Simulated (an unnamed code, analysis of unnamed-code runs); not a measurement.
# A hop of Zn in Al2ZnS4 (Fd-3m), charge 0

How high is the barrier when Zn changes place in Al2ZnS4 (Fd-3m)? The case: V_Zn hop (4.3 Å), charge 0, in a cell of 56 host atoms with 1 Zn taken out.

Program: the unnamed code. Level of theory: plane-wave PAW DFT, PBEsol; nudged elastic band between two relaxed defect structures. Results are calculated unless marked as measured.

## (1) The structure

The cell holds 55 atoms: 16 Al, 7 Zn and 32 S. Cell: a = 9.974 Å, b = 9.974 Å, c = 9.974 Å, α = 90.0°, β = 90.0°, γ = 90.0°. It derives from Al2ZnS4 (space group Fd-3m). Nearest the centre at fractional (0.625, 0.875, 0.375): Zn22 at 2.16 Å, S29 at 2.59 Å, S55 at 2.59 Å, S46 at 2.59 Å, S35 at 2.59 Å, S43 at 2.59 Å, S51 at 2.59 Å, Al2 at 3.53 Å.

The cell's shortest repeat is 10.0 Å.

## (2) Relaxation of the start point, charge 0

The ends come first: from an unrelaxed start the top is counted from too high an energy, and the barrier comes out too low. Small random displacements break the symmetry of the ideal sites, so that the defect can distort if it gains by it.

q0.start/input.yaml

```yaml
crystal:
  lattice:
    - [9.9740448, 0.0, 0.0]
    - [0.0, 9.9740448, 0.0]
    - [0.0, 0.0, 9.9740448]
  atoms:
    - { symbol: Al, position: [0.375, 0.375, 0.625] }
    - { symbol: Al, position: [0.375, 0.875, 0.125] }
    - { symbol: Al, position: [0.875, 0.375, 0.125] }
    - { symbol: Al, position: [0.875, 0.875, 0.625] }
    - { symbol: Al, position: [0.375, 0.125, 0.875] }
    - { symbol: Al, position: [0.375, 0.625, 0.375] }
    - { symbol: Al, position: [0.875, 0.125, 0.375] }
    - { symbol: Al, position: [0.875, 0.625, 0.875] }
    - { symbol: Al, position: [0.125, 0.125, 0.625] }
    - { symbol: Al, position: [0.125, 0.625, 0.125] }
    - { symbol: Al, position: [0.625, 0.125, 0.125] }
    - { symbol: Al, position: [0.625, 0.625, 0.625] }
    - { symbol: Al, position: [0.125, 0.375, 0.875] }
    - { symbol: Al, position: [0.125, 0.875, 0.375] }
    - { symbol: Al, position: [0.625, 0.375, 0.375] }
    - { symbol: Al, position: [0.625, 0.875, 0.875] }
    - { symbol: Zn, position: [0.25, 0.25, 0.25] }
    - { symbol: Zn, position: [0.25, 0.75, 0.75] }
    - { symbol: Zn, position: [0.75, 0.25, 0.75] }
    - { symbol: Zn, position: [0.0, 0.0, 0.0] }
    - { symbol: Zn, position: [0.0, 0.5, 0.5] }
    - { symbol: Zn, position: [0.5, 0.0, 0.5] }
    - { symbol: Zn, position: [0.5, 0.5, 0.0] }
    - { symbol: S, position: [0.38406687, 0.11593313, 0.11593313] }
    - { symbol: S, position: [0.38406687, 0.61593313, 0.61593313] }
    - { symbol: S, position: [0.88406687, 0.11593313, 0.61593313] }
    - { symbol: S, position: [0.88406687, 0.61593313, 0.11593313] }
    - { symbol: S, position: [0.36593313, 0.36593313, 0.86593313] }
    - { symbol: S, position: [0.36593313, 0.86593313, 0.36593313] }
    - { symbol: S, position: [0.86593313, 0.36593313, 0.36593313] }
    - { symbol: S, position: [0.86593313, 0.86593313, 0.86593313] }
    - { symbol: S, position: [0.38406687, 0.38406687, 0.38406687] }
    - { symbol: S, position: [0.38406687, 0.88406687, 0.88406687] }
    - { symbol: S, position: [0.88406687, 0.38406687, 0.88406687] }
    - { symbol: S, position: [0.88406687, 0.88406687, 0.38406687] }
    - { symbol: S, position: [0.36593313, 0.13406687, 0.63406687] }
    - { symbol: S, position: [0.36593313, 0.63406687, 0.13406687] }
    - { symbol: S, position: [0.86593313, 0.13406687, 0.13406687] }
    - { symbol: S, position: [0.86593313, 0.63406687, 0.63406687] }
    - { symbol: S, position: [0.13406687, 0.36593313, 0.63406687] }
    - { symbol: S, position: [0.13406687, 0.86593313, 0.13406687] }
    - { symbol: S, position: [0.63406687, 0.36593313, 0.13406687] }
    - { symbol: S, position: [0.63406687, 0.86593313, 0.63406687] }
    - { symbol: S, position: [0.13406687, 0.13406687, 0.86593313] }
    - { symbol: S, position: [0.13406687, 0.63406687, 0.36593313] }
    - { symbol: S, position: [0.63406687, 0.13406687, 0.36593313] }
    - { symbol: S, position: [0.63406687, 0.63406687, 0.86593313] }
    - { symbol: S, position: [0.11593313, 0.38406687, 0.11593313] }
    - { symbol: S, position: [0.11593313, 0.88406687, 0.61593313] }
    - { symbol: S, position: [0.61593313, 0.38406687, 0.61593313] }
    - { symbol: S, position: [0.61593313, 0.88406687, 0.11593313] }
    - { symbol: S, position: [0.11593313, 0.11593313, 0.38406687] }
    - { symbol: S, position: [0.11593313, 0.61593313, 0.88406687] }
    - { symbol: S, position: [0.61593313, 0.11593313, 0.88406687] }
    - { symbol: S, position: [0.61593313, 0.61593313, 0.38406687] }
basis:
  ecutwfc: 420
  xc_grid: 2
hamiltonian:
  xc: pbesol
kpoints:
  mp_grid: { grid: [1, 1, 1], shift: [0.25, 0.25, 0.25] }
scf:
  occupations: { method: fixed }
  max_iter: 120
output:
  forces: true
relax:
  f_tol: 0.02
  max_steps: 70
  random_displacement: { amplitude: 0.03, seed: 2939 }
```

The run is started by

```
> dft run input.yaml --threads 4 --pin off --max-ram 7536MiB --backend cpu --events-out ev --progress --plain --runs-dir out
```

Numbers of over 12 decimals in the logs are rounded to 6 here.

Log:

```text
[... repeated set-up lines and file paths are left out, and long positions are rounded to six places ...]
The last accepted step is kept in <dir> (removed where the run ends without a failure and the disk answers)
Engine: dft, aarch64-unknown-linux-gnu
Pseudopotentials: kind: paw
Pseudopotential: Al, paw, valence charge 3, recommended cutoff 420 eV (normal), Al.paw
Pseudopotential: Zn, paw, valence charge 12, recommended cutoff 420 eV (normal), Zn.paw
Pseudopotential: S, paw, valence charge 6, recommended cutoff 420 eV (normal), S.paw
Functional definition: PBEsol
  exchange = pbesol_x
  correlation = pbesol_c
Crystal: 55 atoms, lattice volume = 992.234 Å³
Basis set: ecut = 420 eV, 19381 PW (Γ), exchange–correlation on 144×144×144 points (8 copies of the dense FFT grid, shifted against one another)
Bands: 217, of which v1, the nominal top of the filled ones, is band 162 counted from 1 (161 counted from 0)
Symmetry: 1 space group operations
k-points: 1
Non-local potential: Al, projectors of the file, l = 0: 2, l = 1: 2, l = 2: 1
Non-local potential: Zn, projectors of the file, l = 0: 2, l = 1: 2, l = 2: 3, l = 3: 1
Non-local potential: S, projectors of the file, l = 0: 2, l = 1: 2, l = 2: 2
PAW form: soft (Blöchl's): semilocal exchange-correlation on the pseudo side does not see the compensation charge
PAW frozen core: Al, regenerated for the run's functional, and the local potential with it (the file was generated under x = pbe(κ = 0.804, μ = 0.219515), c = pbe(β = 0.066725))
PAW frozen core: Zn, regenerated for the run's functional, and the local potential with it (the file was generated under x = pbe(κ = 0.804, μ = 0.219515), c = pbe(β = 0.066725))
PAW frozen core: S, regenerated for the run's functional, and the local potential with it (the file was generated under x = pbe(κ = 0.804, μ = 0.219515), c = pbe(β = 0.066725))
PAW one-centre angular grid: Al, 110 points (default); XC on 64 Gauss nodes
PAW one-centre angular grid: Zn, 590 points (default); XC on 64 Gauss nodes
PAW one-centre angular grid: S, 110 points (default); XC on 64 Gauss nodes
Initial density: superposition of atomic densities (neutral atoms: chi_scale 0, normalization atom), corrected by the library's trained network
Initial wavefunctions: pseudopotential atomic-orbital guess
Functional: x = pbesol(κ = 0.804, μ = 0.123457), c = pbesol(β = 0.046)
SCF iter   1: F=—  HF=-59731.654094 eV  |F-HF|=—  |Δ(HF+E_count)|=         —  Δρ=1.02e-2  dr2=2.93e0  ethr=1.77e-3  ⟨swp⟩=5.0  Hψ=700  notcnv=0  defer=53
preconditioner: auto → Resta (q_TF=auto, 2.264 Å⁻¹)  ε∞=5.0  [insulator: Δε(μ)=0.020 eV  Ē_g=10.623 eV  n_scr=178 (ndim 8)  ℏωp=21.2 eV  f_vac=0.003  ε∞_Penn≈5.0]
SCF iter   2: F=—  HF=-59731.593718 eV  |F-HF|=—  |Δ(HF+E_count)|=   6.04e-2  Δρ=1.05e-2  dr2=3.20e0  ethr=9.03e-4  ⟨swp⟩=3.0  Hψ=362  notcnv=0  defer=53
SCF iter   3: F=—  HF=-59731.269798 eV  |F-HF|=—  |Δ(HF+E_count)|=   3.24e-1  Δρ=4.84e-3  dr2=5.37e-1  ethr=9.03e-4  ⟨swp⟩=2.0  Hψ=301  notcnv=0  defer=53
SCF iter   4: F=—  HF=-59731.252507 eV  |F-HF|=—  |Δ(HF+E_count)|=   1.73e-2  Δρ=4.95e-3  dr2=5.28e-1  ethr=1.66e-4  ⟨swp⟩=2.0  Hψ=170  notcnv=0  defer=53
SCF iter   5: F=—  HF=-59731.275246 eV  |F-HF|=—  |Δ(HF+E_count)|=   2.27e-2  Δρ=5.74e-3  dr2=8.75e-1  ethr=1.63e-4  ⟨swp⟩=2.0  Hψ=167  notcnv=0  defer=51
SCF iter   6: F=—  HF=-59731.246337 eV  |F-HF|=—  |Δ(HF+E_count)|=   2.89e-2  Δρ=5.00e-3  dr2=6.26e-1  ethr=1.63e-4  ⟨swp⟩=1.0  Hψ=225  notcnv=0  defer=51
SCF iter   7: F=—  HF=-59731.220703 eV  |F-HF|=—  |Δ(HF+E_count)|=   2.56e-2  Δρ=2.06e-3  dr2=7.68e-2  ethr=1.63e-4  ⟨swp⟩=1.0  Hψ=166  notcnv=0  defer=51
SCF iter   8: F=—  HF=-59731.222051 eV  |F-HF|=—  |Δ(HF+E_count)|=   1.35e-3  Δρ=4.02e-3  dr2=3.60e-1  ethr=2.37e-5  ⟨swp⟩=1.0  Hψ=166  notcnv=0  defer=51  recentre
SCF iter   9: F=—  HF=-59731.230478 eV  |F-HF|=—  |Δ(HF+E_count)|=   8.43e-3  Δρ=4.32e-3  dr2=4.26e-1  ethr=2.37e-5  ⟨swp⟩=1.0  Hψ=166  notcnv=0  defer=51
SCF iter  10: F=—  HF=-59731.219870 eV  |F-HF|=—  |Δ(HF+E_count)|=   1.06e-2  Δρ=3.35e-3  dr2=2.39e-1  ethr=2.37e-5  ⟨swp⟩=1.0  Hψ=166  notcnv=0  defer=51
[...]
automatic band count: iteration 13 solves 208 bands in place of 217: the levels show a gap, and the empty bands left out lie too high to hold charge; the band table lists the bands solved (type scf.n_extra_bands for more)
[...]
automatic band count: iteration 14 solves 217 bands in place of 208: the levels no longer show a gap clear of their residuals, so the SCF keeps every band
[...]
SCF iter 111: F=—  HF=-59731.218404 eV  |F-HF|=—  |Δ(HF+E_count)|=   1.36e-5  Δρ=1.70e-3  dr2=6.05e-2  ethr=1.73e-6  ⟨swp⟩=1.0  Hψ=166  notcnv=0  defer=51
SCF iter 112: F=—  HF=-59731.218410 eV  |F-HF|=—  |Δ(HF+E_count)|=   6.65e-6  Δρ=2.69e-3  dr2=1.00e-1  ethr=1.73e-6  ⟨swp⟩=1.0  Hψ=166  notcnv=0  defer=51
SCF iter 113: F=—  HF=-59731.218406 eV  |F-HF|=—  |Δ(HF+E_count)|=   4.69e-6  Δρ=9.73e-4  dr2=1.17e-2  ethr=1.73e-6  ⟨swp⟩=1.0  Hψ=166  notcnv=0  defer=51
SCF iter 114: F=—  HF=-59731.218426 eV  |F-HF|=—  |Δ(HF+E_count)|=   2.07e-5  Δρ=2.35e-3  dr2=5.93e-2  ethr=1.73e-6  ⟨swp⟩=1.0  Hψ=166  notcnv=0  defer=51  recentre
SCF iter 115: F=—  HF=-59731.218400 eV  |F-HF|=—  |Δ(HF+E_count)|=   2.61e-5  Δρ=8.55e-4  dr2=8.84e-3  ethr=1.73e-6  ⟨swp⟩=1.0  Hψ=166  notcnv=0  defer=51
SCF iter 116: F=—  HF=-59731.218396 eV  |F-HF|=—  |Δ(HF+E_count)|=   4.22e-6  Δρ=7.91e-4  dr2=5.61e-3  ethr=1.73e-6  ⟨swp⟩=1.0  Hψ=166  notcnv=0  defer=51
SCF iter 117: F=—  HF=-59731.218404 eV  |F-HF|=—  |Δ(HF+E_count)|=   7.81e-6  Δρ=2.19e-3  dr2=4.51e-2  ethr=1.73e-6  ⟨swp⟩=1.0  Hψ=166  notcnv=0  defer=51  recentre
SCF iter 118: F=—  HF=-59731.218399 eV  |F-HF|=—  |Δ(HF+E_count)|=   4.38e-6  Δρ=2.13e-3  dr2=4.19e-2  ethr=1.73e-6  ⟨swp⟩=1.0  Hψ=387  notcnv=0
SCF iter 119: F=—  HF=-59731.218397 eV  |F-HF|=—  |Δ(HF+E_count)|=   2.53e-6  Δρ=9.33e-4  dr2=1.05e-2  ethr=1.73e-6  ⟨swp⟩=1.0  Hψ=387  notcnv=0
SCF iter 120: F=—  HF=-59731.218394 eV  |F-HF|=—  |Δ(HF+E_count)|=   3.10e-6  Δρ=8.98e-4  dr2=9.54e-3  ethr=1.73e-6  ⟨swp⟩=1.0  Hψ=387  notcnv=0
Error: did not converge after 120 iterations: dr2 = 9.54e-3 (threshold 1.00e-5), under the density mixer `msr1`, which `scf.mixing.algorithm: auto` chose by the deck's other keys (type `scf.mixing.algorithm: msr1` to keep it); [...]
```

It took 63 s on 4 threads of Arm Neoverse V1, shared host; peak memory 1.3 GiB.

In the SCF lines HF is the Harris–Foulkes energy and dr2 the Hartree energy of the density residual, in eV; the loop may stop once dr2 is under the threshold and the program's other checks hold. Hψ counts applications of the Hamiltonian.

Residual by cycle:

cycle, log10 residual and a bar from the least value:
```
        1        0.5 ##############################
       12       -0.4 ###################
       23       -1.2 ###########
       33       -1.7 #####
       44       -0.5 ##################
       55       -0.4 ####################
       66       -1.1 ############
       77       -0.4 ####################
       88       -2.1 
       98       -1.0 #############
      109       -1.2 ##########
      120       -2.0 #
```

No converged result was reached; the numbers in the log don't describe the system.

After 120 cycles the residual stands at 0.0095, against 0.040 at cycle 61 and a least value of 0.0056. The cap of 120 cycles in the input ended the loop.

The program's message: “Error: did not converge after 120 iterations: dr2 = 9.54e-3 (threshold 1.00e-5), under the density mixer `msr1`, which `scf.mixing.algorithm: auto` chose by the deck's other keys (type `scf.mixing.alg …”

## (3) Relaxation of the start point, charge 0

A barrier is counted from a minimum, so both ends are relaxed first. Small random displacements break the symmetry of the ideal sites, so that the defect can distort if it gains by it. A width of 0.01 eV lets levels that lie close at the Fermi energy share an electron.

q0.start_smeared/input.yaml

```yaml
crystal:
  lattice:
    - [9.9740448, 0.0, 0.0]
    - [0.0, 9.9740448, 0.0]
    - [0.0, 0.0, 9.9740448]
  atoms:
    - { symbol: Al, position: [0.375, 0.375, 0.625] }
    - { symbol: Al, position: [0.375, 0.875, 0.125] }
[... 1 atom line left out ...]
    - { symbol: Al, position: [0.875, 0.875, 0.625] }
[... 2 atom lines left out ...]
    - { symbol: Al, position: [0.875, 0.125, 0.375] }
[... 3 atom lines left out ...]
    - { symbol: Al, position: [0.625, 0.125, 0.125] }
    - { symbol: Al, position: [0.625, 0.625, 0.625] }
[... 9 atom lines left out ...]
    - { symbol: Zn, position: [0.5, 0.0, 0.5] }
[... 6 atom lines left out ...]
    - { symbol: S, position: [0.36593313, 0.86593313, 0.36593313] }
[... 5 atom lines left out ...]
    - { symbol: S, position: [0.88406687, 0.88406687, 0.38406687] }
[... 7 atom lines left out ...]
    - { symbol: S, position: [0.63406687, 0.86593313, 0.63406687] }
[... 2 atom lines left out ...]
    - { symbol: S, position: [0.63406687, 0.13406687, 0.36593313] }
[... 4 atom lines left out ...]
    - { symbol: S, position: [0.61593313, 0.88406687, 0.11593313] }
[... 3 atom lines left out ...]
    - { symbol: S, position: [0.61593313, 0.61593313, 0.38406687] }
basis:
  ecutwfc: 420
  xc_grid: 2
hamiltonian:
  xc: pbesol
kpoints:
  mp_grid: { grid: [1, 1, 1], shift: [0.25, 0.25, 0.25] }
scf:
  occupations: { method: fermi_dirac, width: 0.01 }
  max_iter: 120
output:
  forces: true
relax:
  f_tol: 0.02
  max_steps: 70
  random_displacement: { amplitude: 0.03, seed: 2939 }
```

Log:

```text
[...]
Crystal: 55 atoms, lattice volume = 992.234 Å³
Basis set: ecut = 420 eV, 19381 PW (Γ), exchange–correlation on 144×144×144 points (8 copies of the dense FFT grid, shifted against one another)
Bands: 217, of which v1, the nominal top of the filled ones, is band 162 counted from 1 (161 counted from 0)
Symmetry: 1 space group operations
k-points: 1
[...]
SCF iter   1: F=—  HF=-59731.667736 eV  |F-HF|=—  |Δ(HF+E_count)|=         —  Δρ=9.03e-3  dr2=2.29e0  ethr=1.77e-3  ⟨swp⟩=7.0  Hψ=1027  notcnv=0  defer=30
[...]
SCF iter  12: F=-59731.245059 eV  HF=-59731.245060 eV  |F-HF|=9.40e-7  |Δ(HF+E_count)|=   9.06e-7  Δρ=6.66e-6  dr2=1.13e-6  ethr=3.09e-9  ⟨swp⟩=4.0  Hψ=560  notcnv=0
SCF 1 converged in 12 iterations: F = -59731.245059 eV  dr2 = 1.13e-6
[...]
atom  55  S     -0.00051583    -0.00040959    -0.00263431
  max |Σ_I F_I| component: 2.62e-5 eV/Å
--- Relaxed structure (7 steps of the walk, 5 accepted, 0 SCFs on fresh bases) ---
  F+E_penalty+E_count = -59731.62480408 eV   max|allowed force component| = 9.091e-3 eV/Å
  atoms:
    - { symbol: Al, position: [0.375379, 0.375814, 0.625589] }
    - { symbol: Al, position: [0.377481, 0.875029, 0.125459] }
[...]
- { symbol: Al, position: [0.625852, 0.124137, 0.126262] }
    - { symbol: Al, position: [0.626024, 0.625972, 0.624062] }
[...]
- { symbol: Zn, position: [0.500097, -0.002839, 0.497285] }
[...]
- { symbol: S, position: [0.362694, 0.866325, 0.366445] }
[...]
- { symbol: S, position: [0.879478, 0.879757, 0.379920] }
    [... 7 atoms left out ...]
    - { symbol: S, position: [0.633493, 0.866807, 0.635913] }
    [... 2 atoms left out ...]
    - { symbol: S, position: [0.633492, 0.135853, 0.367018] }
    [... 4 atoms left out ...]
    - { symbol: S, position: [0.614621, 0.886630, 0.115024] }
    [... 3 atoms left out ...]
    - { symbol: S, position: [0.614639, 0.614999, 0.386652] }
[key lines of the parts left out:]
SCF converged after 9 iterations
Free energy (F): -59731.624804 eV
Fermi energy:    5.980458 eV
```

Wall time 64 s (4 threads); peak memory 1.5 GiB.

The steps of the relaxation:

```
step  energy less that of the first step (eV)  largest force component (eV/Å)
   1                                   0.0000                          0.7341
   2                                  -0.2741                          0.3344
   3                                  -0.3607                          0.1359
   4                                  -0.3569                          0.2435
   5                                  -0.3786                          0.0313
   6                                  -0.3784                          0.0401
   7                                  -0.3797                          0.0091
```

Relaxation steps 4, 6 were tried and not accepted.

The atoms that moved most (Å, from the sites as typed, ahead of the random displacement, the mean shift of all atoms taken out):

| atom | dx | dy | dz | length |
| --- | --- | --- | --- | --- |
| Al14 | -0.092 | 0.004 | 0.003 | 0.093 |
| Al7 | 0.003 | -0.092 | 0.004 | 0.092 |
| Al4 | 0.004 | 0.004 | -0.091 | 0.091 |
| S35 | -0.044 | -0.043 | -0.042 | 0.075 |
| Zn20 | -0.029 | -0.028 | 0.002 | 0.041 |
| Zn21 | -0.029 | 0.002 | -0.028 | 0.040 |
| Zn22 | 0.003 | -0.029 | -0.028 | 0.040 |
| S29 | -0.030 | 0.004 | 0.004 | 0.031 |

Neighbours of Zn22 at the end:

```
atom  distance (Å)
 S29         2.299
 S46         2.318
 S43         2.318
 S36         2.348
 Al2         4.091
 Al6         4.093
 Al7         4.106
 Al4         4.107
Al11         4.107
Al12         4.109
 S55         4.129
 S51         4.130
 S35         4.130
 S25         4.152
 S24         4.154
 Al9         4.155
```

Numbers from this step:

| Quantity | Value |
| --- | --- |
| free energy | -59731.6248 eV |
| smearing term TS | 0.02772 eV |
| r.m.s. move of the farther half of the atoms | 0.01732 Å |
| largest move from the ideal geometry of this structure, a common shift of the far atoms taken out | 0.09614 Å |

The relaxation gained 0.380 eV and ended with a largest force component of 0.0091 eV/Å.

(Part 1 of 5 ends here.)

[Logs are printed without paths, hosts, clocks, repeated set-up lines and the standing remarks that a program may print on its own settings, such as how far it seeks lower states.]

[Hosts, paths, dates, database ids (printed as entryN), source tags and the programs' standing remarks are cut or masked in the printed files.]
